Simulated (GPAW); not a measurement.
# Al: optical spectrum from first principles, part 2 of 2

Aim: the dielectric function of Al, and the optical constants that follow from it.

GPAW 26.7.0; DFT, LDA, plane-wave PAW (GPAW data sets), scalar-relativistic, RPA, optical limit.

So far. Step 2 (Ground state): There are states at the Fermi level within the smearing, so the occupations stay smeared and the carriers get a Drude term.

## (4) Dielectric function, RPA (continued)

Values under 1 per cm are given as 1; sum at mesh points, not converged in k. Table of absorption coefficient, E ∥ x by photon energy:

photon energy (eV), log10 absorption coefficient, E ∥ x (1/cm) and a bar from the least value:
```
    0.492        5.9 ##########################
    1.010        5.8 #########################
    1.486        6.1 ##############################
    1.985        6.0 ############################
    2.508        5.9 ##########################
    3.018        6.1 ##############################
    3.510        6.1 #############################
    3.980        6.0 ############################
    4.516        6.0 ###########################
    4.981        6.1 ##############################
    5.515        6.0 #############################
    6.021        6.0 ############################
    6.494        5.9 ###########################
    6.985        6.0 ############################
    7.496        6.0 ###########################
    8.026        5.9 ##########################
    8.516        5.9 ##########################
    9.023        5.8 ########################
    9.483        5.8 #########################
   10.026        5.8 #######################
   10.519        5.6 #####################
   11.029        5.4 ################
   11.479        5.5 #################
   12.023        5.0 #######
   12.504        4.8 #####
   13.000        4.6 
   13.512        4.9 ######
```

Sum at mesh points, not converged in k. The reflectivity at normal incidence, E ∥ x by photon energy; read off at these points:

```
photon energy (eV)  reflectivity at normal incidence, E ∥ x (%)
              0.50                                         90.9
              1.00                                         84.4
              1.50                                         84.2
              1.80                                         90.4
              2.00                                         89.2
              2.50                                         62.5
              3.00                                         87.1
              3.50                                         91.8
              3.64                                         92.1
              4.00                                         91.3
              4.50                                         78.0
              5.00                                         81.4
              5.50                                         91.0
              5.77                                         92.1
              6.00                                         91.5
              6.50                                         85.0
              7.00                                         66.3
              7.50                                         87.4
              7.91                                         90.2
              8.00                                         89.7
              8.50                                         86.7
              9.00                                         68.0
              9.50                                         81.2
              9.68                                         83.5
             10.00                                         78.1
             10.50                                         76.7
             11.00                                         57.6
             11.50                                         37.9
             12.00                                         27.4
             12.50                                         17.3
             13.00                                         11.1
             13.50                                         7.89
```

The Im ε, E ∥ x has structure finer than the step of the table below, so its rows give means over 0.5 eV, whole bins alone (the curve runs from 0.305 to 14.0 eV). Peaks (eV: height): without local fields 1.38: 73.1; with local fields 1.38: 70.9.

Sum at mesh points, not converged in k. The Im ε, E ∥ x by photon energy; means over each step:

```csv
photon energy (eV),without local fields,with local fields
1.0,34.2,33.5
1.5,45.8,45.0
2.0,8.49,8.35
2.5,12.2,11.5
3.0,6.08,6.57
3.5,1.67,1.71
4.0,0.940,0.925
4.5,1.78,1.54
5.0,1.59,1.83
5.5,0.409,0.432
6.0,0.261,0.259
6.5,0.383,0.343
7.0,0.609,0.660
7.5,0.186,0.206
8.0,0.118,0.121
8.5,0.120,0.118
9.0,0.211,0.207
9.5,0.114,0.133
10.0,0.0785,0.0824
10.5,0.0631,0.0640
11.0,0.0736,0.0683
11.5,0.0960,0.106
12.0,0.0478,0.0518
12.5,0.0419,0.0445
13.0,0.0338,0.0327
13.5,0.0611,0.0619
```

The loss function −Im 1/ε at q → 0, E ∥ x has structure finer than the step of the table below, so its rows give means over 0.5 eV, whole bins alone (the curve runs from 0.305 to 14.0 eV). Peaks (eV: height): 11.03: 13.8, 11.71: 12.8.

Sum at mesh points, not converged in k. Loss function −Im 1/ε at q → 0, E ∥ x against energy loss; means over each step:

energy loss (eV), loss function −Im 1/ε at q → 0, E ∥ x and a bar:
```
      1.0        0.0 
      1.5        0.0 
      2.0        0.0 
      2.5        0.0 
      3.0        0.0 
      3.5        0.0 
      4.0        0.0 
      4.5        0.1 
      5.0        0.1 
      5.5        0.0 
      6.0        0.0 
      6.5        0.1 
      7.0        0.2 #
      7.5        0.1 
      8.0        0.1 
      8.5        0.2 #
      9.0        0.6 ##
      9.5        0.5 #
     10.0        0.9 ##
     10.5        2.2 ######
     11.0       10.2 ##############################
     11.5        9.4 ############################
     12.0        5.5 ################
     12.5        1.5 ####
     13.0        0.5 ##
     13.5        0.6 ##
```

At chosen wavelengths:

```
wavelength (nm)     n      k  R (%)     1/α
           1064  3.31  4.921   69.1   17 nm
            800  2.51  7.819   86.4  8.1 nm
            532  0.87  3.674   79.5   12 nm
            450  1.66  4.587   76.5  7.8 nm
            365  0.29  3.376   91.0  8.6 nm
            308  0.17  2.542   91.2  9.6 nm
            248  0.34  2.341   81.4  8.4 nm
```

In reflection the computed colour is faintly red: x = 0.332, y = 0.336, luminous reflectivity 82 %.

## (5) Summary of results

| Quantity | Value |
| --- | --- |
| centre of weight of the strongest loss peak in the window, first axis | 11.3 eV |

At this level (LDA, RPA) Al is a metal. The mesh is too coarse to trust the carriers' weight, the reflectivity or the colour to better than tens of per cent. In reflection the computed colour is faintly red: x = 0.332, y = 0.336, luminous reflectivity 82 %. The carriers' damping of 0.05 eV is typed, not computed; it shapes the response at the lowest energies. GPAW's carrier term has the form −ωp²/(ω + i·rate)², which damps like twice the rate and fails at low energy, so the curves leave the lowest energies out. The sum runs over mesh points 0.18 Å⁻¹ apart with no interpolation, so peaks are partly noise of the mesh, and the Drude plasma energy, a sum over the Fermi surface, isn't converged.

Run times and hardware (GPAW, LDA, Al, 1 atom, cutoff 500 eV), all on 1 thread of Arm Neoverse V1, shared host:

| run | k-mesh | local-field cutoff | wall time |
| --- | --- | --- | --- |
| SCF | 9×9×9 | – | 2.5 s |
| states at fixed density | 15×15×15 | – | 12 s |
| dielectric function | 15×15×15 | 50 eV | 3.6 s |

Each time is that of one step. Some steps read the files of earlier runs, which need not all be listed here.

[Machine, clock and banner lines and Python warnings are left out of the logs.]

[Logs are printed without paths, hosts, clocks, repeated set-up lines and the standing remarks that a program may print on its own settings, such as how far it seeks lower states.]

[Hosts, paths, dates, database ids (printed as entryN), source tags and the programs' standing remarks are cut or masked in the printed files.]
